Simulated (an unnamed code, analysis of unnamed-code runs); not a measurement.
# V_Al-O_N (−1) in a 96-atom cell of AlN (P6_3mc), part 2 of 2

One charge state (−1) of a complex in AlN (P6_3mc), run in a cell of 96 host atoms with 1 site emptied and 1 O put on a site of the host.

unnamed code; plane-wave PAW DFT, PBEsol; relaxation and single points of a defect supercell at fixed charge in a uniform background.

So far: Set-up; Relaxation, PBEsol.

### 3. Single point

Level of this step: plane-wave PAW DFT, PBEsol; single point of a charged defect supercell on the structure relaxed with PBEsol (unnamed code).

This run also reports how far each state near the gap is spread, and the spin density at the nuclei.

Contents of qm1_M1.point/input.yaml:

```yaml
crystal:
  checkpoint: "../qm1_M1.relax_smeared.run"
  host: checkpoint
total_charge: -1
basis:
  ecutwfc: 420
  xc_grid: 2
hamiltonian:
  xc: pbesol
kpoints:
  mp_grid: { grid: [1, 1, 1] }
magnetization:
  spin_polarized: true
  initial_magnetization: 1
  spin_locking: { lock_magnetization: hard }
scf:
  occupations: { method: fermi_dirac, width: 0.01 }
  max_iter: 60
output:
  forces: true
  eigenvalues: true
  charged_corrections:
    epsilon: [4.5, 4.5, 4.73]
    static_epsilon: [8.21, 8.21, 9.77]
    defect_position: [0.666667, 0.666667, 0.4985]
  eigenstates: { localisation: true }
  populations: true
  efg: {}
  band_densities: [{ bands: [v1, v1] }, { bands: [c1, c1] }]
  write_density: true
  write_potential: true
  volumetric_format: npy
checkpoint:
  read: "../qm1_M1.relax_smeared.run"
  write: "../qm1_M1.point.run"
  compress: false
  write_wavefunctions: false
  write_every: 100000
```

Started as:

```sh
> dft run input.yaml --threads 4 --pin off --max-ram 7536MiB --backend cpu --events-out ev --progress --plain --runs-dir out
```

Numbers of over 12 decimals in the logs are rounded to 6 here.

Output:

```text
[...]
Warning: at least one further symmetry operation maps every atom of the structure, as the run holds it, onto an atom to within 2.07e-5 (fractional), and is not used: no operation is sought that the atoms, as the run holds them, miss by more than 2.00e-5, [...]
crystal.checkpoint: the structure is that of <dir>, a `relax` run, at its step 8: its result, under pbesol at a charge of -1 e; 95 atoms read, 0 with a starting moment; crystal.structure_sha256 for this input is
[...]
Crystal: 95 atoms, lattice volume = 1004.303 Å³
Basis set: ecut = 420 eV, 19593 PW (Γ), exchange–correlation on 150×150×144 points (8 copies of the dense FFT grid, shifted against one another)
Bands: 287, of which v1, the nominal top of the filled ones, is band 192 counted from 1 (191 counted from 0)
Symmetry: 1 space group operations
[...]
k-points: 1
[...]
Stability of the state it starts from, as read at its close in the collinear treatment: not read negative (Ritz values of 1 − χ₀K, real part plus size of imaginary part, from 0.76 to 0.94, by its mixing steps under no symmetry); [...]
Starting moments: Σ|m| = 1 μB on 95 of 95 sites; this step starts from the density that it was given
[...]
SCF iter   1: F=—  HF=-43128.412808 eV  |F-HF|=—  |Δ(HF+E_count)|=         —  Δρ=4.65e-7 (↑6.46e-8 ↓4.65e-7)  dr2=5.17e-9  dr2_m=5.00e-10  M=1.000 μB ∫|m|=1.079 μB  β_m=0.30  ethr=4.31e-12  ⟨swp⟩=3.0  Hψ=1340  notcnv=0
[...]
spin=Collinear: Kerker preconditioning applied to the charge; magnetization (m = ρ↑ − ρ↓) channel mixes plain (no charge-response kernel on spin).
SCF iter   2: F=—  HF=-43128.412808 eV  |F-HF|=—  |Δ(HF+E_count)|=  3.49e-10  Δρ=1.21e-6 (↑9.05e-8 ↓1.21e-6)  dr2=2.85e-8  dr2_m=3.10e-9  M=1.000 μB ∫|m|=1.079 μB  β_m=0.19  ethr=1.35e-12  ⟨swp⟩=5.5  Hψ=2030  notcnv=0  recentre
SCF iter   3: F=-43128.412808 eV  HF=-43128.412808 eV  |F-HF|=7.35e-10  |Δ(HF+E_count)|=  4.66e-10  Δρ=7.43e-8 (↑5.87e-8 ↓7.43e-8)  dr2=8.97e-10  dr2_m=9.79e-12  M=1.000 μB ∫|m|=1.079 μB  ethr=1.35e-12  ⟨swp⟩=5.5  Hψ=2028  notcnv=0
SCF 1 converged in 3 iterations: F = -43128.412808 eV  dr2 = 8.97e-10
[...]
SCF converged after 3 iterations
[...]
Magnetization: 1.0000 μB (192.0000 up, 191.0000 down)
Absolute magnetization: 1.0814 μB (∫|ρ↑−ρ↓|, with the PAW one-centre terms)
[...]
Per-site moments (μB) at R_I (Å): [(-1.9030997455807853e-5, 0.778849), (2.1407619448006691e-7, 0.778807), (1.7495963285835607e-5, 0.776489), [... 92 left out ...]
Free energy (F): -43128.412808 eV
[...]
Internal energy: -43128.398996 eV  (E = F + TS)
E sigma→0 (E₀):  -43128.405902 eV
Entropy (-TS):   -0.013812 eV (-0.145 meV/atom)
Fermi energy:    7.833284 (↑ 9.158073, ↓ 7.833284) eV
[...]
--- Forces (eV/Å), atoms counted from 1 ---
  atom   1  Al     0.00009861    -0.00027606     0.00030144
  atom   2  Al    -0.00008109    -0.00025091    -0.00009162
  [... 70 atoms left out ...]
  atom  73  Al    -0.00077905    -0.00039473     0.00459151
  atom  74  Al    -0.00004167     0.00059923     0.00138042
  atom  75  Al     0.00002776     0.00032905     0.00304796
  [... 5 atoms left out ...]
  atom  81  O     -0.00139073    -0.00064920    -0.00157555
  atom  82  N      0.00180167    -0.00141113    -0.00067895
  atom  83  N     -0.00034100     0.00248814    -0.00147215
  atom  84  Al    -0.00466630    -0.00312366     0.00017698
  atom  85  Al     0.00471649    -0.00325965    -0.00006050
  atom  86  Al    -0.00016319     0.00563599     0.00025938
  [... 4 atoms left out ...]
  atom  91  N      0.00037239     0.00008447    -0.00050259
  [... 4 atoms left out ...]
  max |Σ_I F_I| component: 2.04e-4 eV/Å
--- PAW observables at the nuclei: V_zz in 10²¹ V/m², potentials from the cell's mean, atoms counted from 1 ---
  [... 144 lines on atoms farther from the defect left out ...]
  atom  73  Al V_zz =    +2.463122   η = 0.3876   by run symmetry: allowed
            electrostatic potential = -1230.660765 V   contact ρ = 10039.861702 e/Å³   contact ρ_s (e/Å³): all electrons +0.000163, valence +0.000137
  atom  74  Al V_zz =    -1.421521   η = 0.2491   by run symmetry: allowed
[...]
atom  75  Al V_zz =    -1.418993   η = 0.2494   by run symmetry: allowed
[...]
atom  81  O  V_zz =    -5.850169   η = 0.0277   by run symmetry: allowed
[...]
atom  82  N  V_zz =    +2.544779   η = 0.2137   by run symmetry: allowed
[...]
atom  83  N  V_zz =    +2.555387   η = 0.2128   by run symmetry: allowed
[...]
atom  84  Al V_zz =    -2.049711   η = 0.2776   by run symmetry: allowed
[...]
atom  85  Al V_zz =    -2.126449   η = 0.6933   by run symmetry: allowed
[...]
atom  86  Al V_zz =    -2.126828   η = 0.6934   by run symmetry: allowed
[...]
atom  91  N  V_zz =    +1.988583   η = 0.0145   by run symmetry: allowed
[...]
F Makov-Payne    = n/a  (the rows are of the electrons' constant alone; dft place-levels tells what screens the charge)
[...]
--- Band table (eV) ---
[...]
--- Löwdin populations: 95 sites ---
  site symbol       q [e]    m [muB]
     0     Al      1.9288    -0.0006
     1     Al      1.9293    -0.0005
  [... 70 atoms left out ...]
    72     Al      1.8616    -0.0004
    73     Al      1.9326    -0.0036
    74     Al      1.9326    -0.0036
  [... 5 atoms left out ...]
    80      O      6.7943    -0.0000
    81      N      5.9280     0.3062
    82      N      5.9276     0.3070
    83     Al      1.9308    -0.0032
    84     Al      1.9242    -0.0056
    85     Al      1.9242    -0.0056
  [... 4 atoms left out ...]
    90      N      5.9506     0.2480
  [... 4 atoms left out ...]
  spilling = 0.008299 (of n_electrons = 383.000000)
--- Band densities, each state counted as filled ---
  window                                       electrons  max residual (eV)  cut levels
  bands: [v1, v1]                    1.000000 + 1.000000             7.4e-9           0
  bands: [c1, c1]                    1.000000 + 1.000000             6.8e-7           0
```

The job ended after 24 s (4 threads of Arm Neoverse V1, shared host; peak memory 1.8 GiB; 92 s of CPU time).

From eigenstates.tsv, first k-point; energies on the run's zero. The participation number counts the atoms that a state is spread over, of 95; bands count from 0.

```csv
spin,band,energy (eV),occupation,participation,largest share on,share
down,186,6.593,1.00,49.1,N91,0.05
down,187,6.630,1.00,48.0,N82,0.05
down,188,6.781,1.00,52.1,N82,0.04
down,189,7.147,1.00,8.7,N91,0.19
down,190,7.832,0.54,4.6,N91,0.42
down,191,7.835,0.46,4.0,N83,0.36
down,192,10.940,0.00,92.3,O81,0.02
down,193,11.783,0.00,82.8,Al5,0.02
down,194,11.803,0.00,84.8,Al29,0.02
down,195,12.006,0.00,74.4,Al1,0.02
down,196,12.048,0.00,71.0,Al3,0.02
up,186,6.563,1.00,53.0,N91,0.04
up,187,6.581,1.00,45.7,N83,0.06
up,188,6.739,1.00,43.6,N91,0.08
up,189,6.812,1.00,12.6,N83,0.18
up,190,7.299,1.00,4.3,N83,0.34
up,191,7.385,1.00,4.5,N91,0.44
up,192,10.931,0.00,92.4,O81,0.02
up,193,11.781,0.00,82.7,Al5,0.02
up,194,11.800,0.00,84.8,Al29,0.02
up,195,12.002,0.00,74.6,Al1,0.02
up,196,12.041,0.00,71.4,Al26,0.02
```

Löwdin populations of the atoms near the centre, and their excess over far atoms of the same element, which can also hold differences between inequivalent host sites (the log counts sites from 0):

```csv
atom,distance from the centre (Å),electrons,excess
N83,2.08,5.928,-0.088
N82,2.08,5.928,-0.088
N91,2.13,5.951,-0.065
O81,2.17,6.794,-
Al86,3.05,1.924,-0.006
Al75,3.05,1.933,0.002
Al85,3.05,1.924,-0.006
Al74,3.06,1.933,0.002
```

The largest moments in the atoms' spheres: N83 0.20, N82 0.20, N91 0.16, N10 0.02, N58 0.02, N94 0.01 μB.

Contact couplings A = (2/3) μ0 ge μB gN μN ρs / (2S h), for each element's most abundant magnetic isotope:

```csv
atom,isotope,distance from the centre (Å),contact spin density (e/Å³),A (MHz)
Al28,27Al,3.10,-0.0623,-10.8
Al77,27Al,3.10,-0.0621,-10.7
N83,14N,2.08,0.221,10.6
N82,14N,2.08,0.221,10.6
Al86,27Al,3.05,-0.0477,-8.2
Al85,27Al,3.05,-0.0477,-8.2
Al84,27Al,3.07,-0.0469,-8.1
Al75,27Al,3.05,-0.0443,-7.6
Al74,27Al,3.06,-0.0442,-7.6
Al54,27Al,3.10,-0.0436,-7.5
```

Spin density in the ac plane at fractional y = 0.667, through the centre, with atoms of Al and N and O within 0.45 Å of it.

Ten even steps from '0' (0.00 e/Å³) to '9' (0.32 e/Å³), each cell a mean:
```
000000000000000000000000000000
000000000000000000000000000000
000000000000000000000000000000
000000000000000000000000000000
000000000000000000011100000000
000000000000000000146200000000
000000000000000000036100000000
000000000000000000159300000000
000000000000000000023100000000
000000000000000000000000000000
000000000000000000000000000000
000000000000000000000000000000
000000000000000000000000000000
000000000000000000000000000000
000000000000000000000000000000
000000000000000000000000000000
000000000000000000000000000000
000000000000000000000000000000
000000000000000000000000000000
000000000000000000000000000000
000000000000000000000000000000
000000000000000000000000000000
000000000000000000000000000000
000000000000000000000000000000
```
Columns run along a (10.8 Å), rows up along c (10.0 Å). Atoms in or near the plane, at fractional coordinates: Al at (0.00, 0.25), Al at (0.17, 0.50), N at (0.17, 0.19), N at (0.00, 0.44), Al at (0.00, 0.75), Al at (0.17, 0.00), N at (0.17, 0.69), N at (0.00, 0.94), Al at (0.50, 0.25), N at (0.67, 0.19), O at (0.48, 0.43), Al at (0.50, 0.75), Al at (0.67, 0.99), N at (0.67, 0.71) and more.

Electrostatic potential energy in the ac plane at fractional y = 0.667, through the centre, with atoms of Al and N and O within 0.45 Å of it. With pseudopotentials it is smooth inside the atoms' cores, unlike the true potential.

Ten even steps from '_' (-42 eV) to '@' (14 eV), each cell a mean:
```
__--##**####****%%@@@@@@@@**____--##**####****%%@@@@@@@@**..
__::####******%%@@@@@@@@@@++____--####******##@@@@@@@@@@**__
--**%%%%%%%%%%@@@@@@@@@@@@%%++==##%%%%%%##%%%%@@@@@@@@@@%%==
####%%@@@@@@@@@@@@@@@@@@@@%%######%%@@@@@@@@@@@@@@@@@@@@%%##
****##%%@@@@@@@@@@@@@@@@%%********##%%%%%%@@@@@@@@@@@@%%****
%%****%%##**%%@@@@@@@@%%##**##%%****##==--**%%@@@@@@%%##**##
##******..__--%%@@@@@@@@##****##****++____::%%@@@@@@@@##**##
****##++____::%%@@@@@@@@%%##******%%##::..==%%@@@@@@@@%%##**
%%%%%%%%++--**%%@@@@@@@@@@%%%%%%%%@@@@%%##@@@@@@@@@@@@@@%%%%
@@@@@@%%######%%@@@@@@@@@@@@@@@@@@@@@@@@@@@@@@@@@@@@@@@@@@@@
@@@@%%********##%%@@@@@@@@@@@@@@@@@@@@@@@@@@@@@@@@@@@@@@@@@@
##%%##**##%%****%%@@@@@@@@%%%%@@@@@@@@@@@@@@@@@@@@@@@@@@%%##
__--##**####****%%@@@@@@%%==..==%%@@@@@@@@@@@@@@@@@@@@@@##..
__::####******%%@@@@@@@@##::__..##@@@@@@@@@@@@@@@@@@@@@@**__
--**%%%%%%%%%%@@@@@@@@@@%%==::==%%@@@@@@@@@@@@@@@@@@@@@@%%++
####%%@@@@@@@@@@@@@@@@@@@@%%**####%%@@@@@@@@@@@@@@@@@@@@%%##
****##%%@@@@@@@@@@@@@@@@%%********##%%@@@@@@@@@@@@@@@@%%****
%%****%%##**%%@@@@@@@@%%##**##%%****%%####%%@@@@@@@@%%##**##
##******..__--%%@@@@@@@@##**####******..__==%%@@@@@@@@##****
****##**____::%%@@@@@@@@%%##******##++____::%%@@@@@@@@%%##**
%%%%%%%%++--**%%@@@@@@@@@@%%%%%%%%%%%%==--**@@@@@@@@@@@@%%%%
@@@@@@%%######%%@@@@@@@@@@@@@@@@@@@@%%####%%%%@@@@@@@@@@@@@@
@@@@%%********##%%@@@@@@@@@@@@@@@@%%##******##%%@@@@@@@@@@@@
##%%##**##%%****%%@@@@@@@@%%##**%%##**##%%****%%@@@@@@@@%%##
```
Columns run along a (10.8 Å; values clipped at the 3rd and 97th percentile), rows up along c (10.0 Å). Atoms in or near the plane, at fractional coordinates: Al at (0.00, 0.25), Al at (0.17, 0.50), N at (0.17, 0.19), N at (0.00, 0.44), Al at (0.00, 0.75), Al at (0.17, 0.00), N at (0.17, 0.69), N at (0.00, 0.94), Al at (0.50, 0.25), N at (0.67, 0.19), O at (0.48, 0.43), Al at (0.50, 0.75), Al at (0.67, 0.99), N at (0.67, 0.71) and more.

Valence density in the ac plane at fractional y = 0.667, through the centre, with atoms of Al and N and O within 0.45 Å of it. It is the smooth field of the valence electrons, not physical close to the nuclei.

Ten steps, logarithmic in the rise over the least value, from '_' (0.0 e/Å³) to '@' (7.1 e/Å³), each cell a mean:
```
%%##++--......::::....::==**%%%%##++--......::::....::--**##
%%##++--::..::::......::==**%%%%##++--::..::::......::--**%%
##**==::............__..--++**##**==::::::::......__..--++**
++==--::..........____..::--======--::::::::....____..::--==
::::::::----::::..____....::::::::----======--....__....::::
....--==++**++--::......::......::==++####**==::............
..::==**##%%##++--......::::....::==**%%%%##++--......::::..
..::==**%%%%##++--......::::::..::==**######==::......::::..
..::--++**##**==::..__............::--++++==--..____........
....::--==++==--..______........__....::::....________......
--::::::::::::::..____....::::....__________________....::--
++++==::................--==++==::..________________..::==++
%%##++--......::::....::++##%%##++::______________..::--**##
%%##++--::..::::......--**%%@@@@**--________________..--**%%
##**==::::............::++##%%##++::________________..--++**
++==--::..........____..--==++++--::........________..::--==
::::::::----::::..____..::::::::::::::::--::::..____....::::
....--==++**++--::......::........--==++++++--::......::....
..::==**##%%##++--......::::....::==**##%%##++::......::::..
..::==**%%%%##++--......::::....::==**%%%%##++::......::::::
..::--++**##**==::..__..........::--++####**==::..__........
....::--==++==--..______..........::--==++==--..______......
--::::::::::::::..____....::----::::::::::::::..____....::::
++++==::................--==++**++==::................::==++
```
Columns run along a (10.8 Å), rows up along c (10.0 Å). Atoms in or near the plane, at fractional coordinates: Al at (0.00, 0.25), Al at (0.17, 0.50), N at (0.17, 0.19), N at (0.00, 0.44), Al at (0.00, 0.75), Al at (0.17, 0.00), N at (0.17, 0.69), N at (0.00, 0.94), Al at (0.50, 0.25), N at (0.67, 0.19), O at (0.48, 0.43), Al at (0.50, 0.75), Al at (0.67, 0.99), N at (0.67, 0.71) and more.

From the caveats of place-levels on the PBEsol run of this state at the zone centre alone, each cut to its opening words:

- charge −1 (1 μB): it parts from the run at its places by a charge that spreads by about 2.1 Å along one vector (1.6 Å or more is wide), by the spins about the atoms, where the [...]
- charge −1 (1 μB): its only k-point is the zone centre, where a defect's energies can be off by tenths of an eV or more

### 4. Results

| Property | Result |
| --- | --- |
| charge | −1 |
| total moment | 1.00 μB, locked in the input |
| energy gained in the first finished relaxation of this state as set up | 3.98 eV, from the randomly displaced start |
| largest displacement from the ideal sites | 0.28 Å |
| atoms nearest to the centre | N 2.08, N 2.08, N 2.13, O 2.17, Al 3.05, Al 3.05, Al 3.05, Al 3.06, Al 3.07, Al 3.08, Al 3.10, Al 3.10, N 3.10, Al 3.10 Å |
| states at the filling edge | filled in part |
| largest moment in an atom's sphere | 0.20 μB on N83; 1 other comes within a tenth of that |

In words: At charge −1 the cell relaxes by 3.98 eV from its start (a figure that depends in part on that start) in its first finished relaxation; after the last one (PBEsol) atoms stand up to 0.28 Å from the ideal sites. place-levels (PBEsol) holds charge −1 at 1 μB. The energy fell by 3.981 eV from the randomly displaced start; against the sites as typed, O81 ends farthest off, by 0.28 Å, once the mean shift is taken out. Against a neutral run at the same places, place-levels reads the difference in charge as wide (2.09 Å where it is widest against the cell, wide from 1.62 Å); the carrier so read can be that of either run. Under PBEsol at the zone centre alone, some levels at the filling edge are filled in part, under a smearing of 0.01 eV. Keep in mind: sampling at the zone centre alone can move energies of charged and open-shell states by tenths of an eV or more in cells of this size; PBEsol makes the gap too small and tends to spread out bound carriers.

[Logs are printed without paths, hosts, clocks, repeated set-up lines and the standing remarks that a program may print on its own settings, such as how far it seeks lower states.]

[Hosts, paths, dates, database ids (printed as entryN), source tags and the programs' standing remarks are cut or masked in the printed files.]

[A defect's name tells the site on which it was built; relaxed atoms can leave that site.]

[For some hosts the program warned that the k-mesh of the response run may be too coarse for force constants and the static dielectric constant; such warnings are not shown here.]
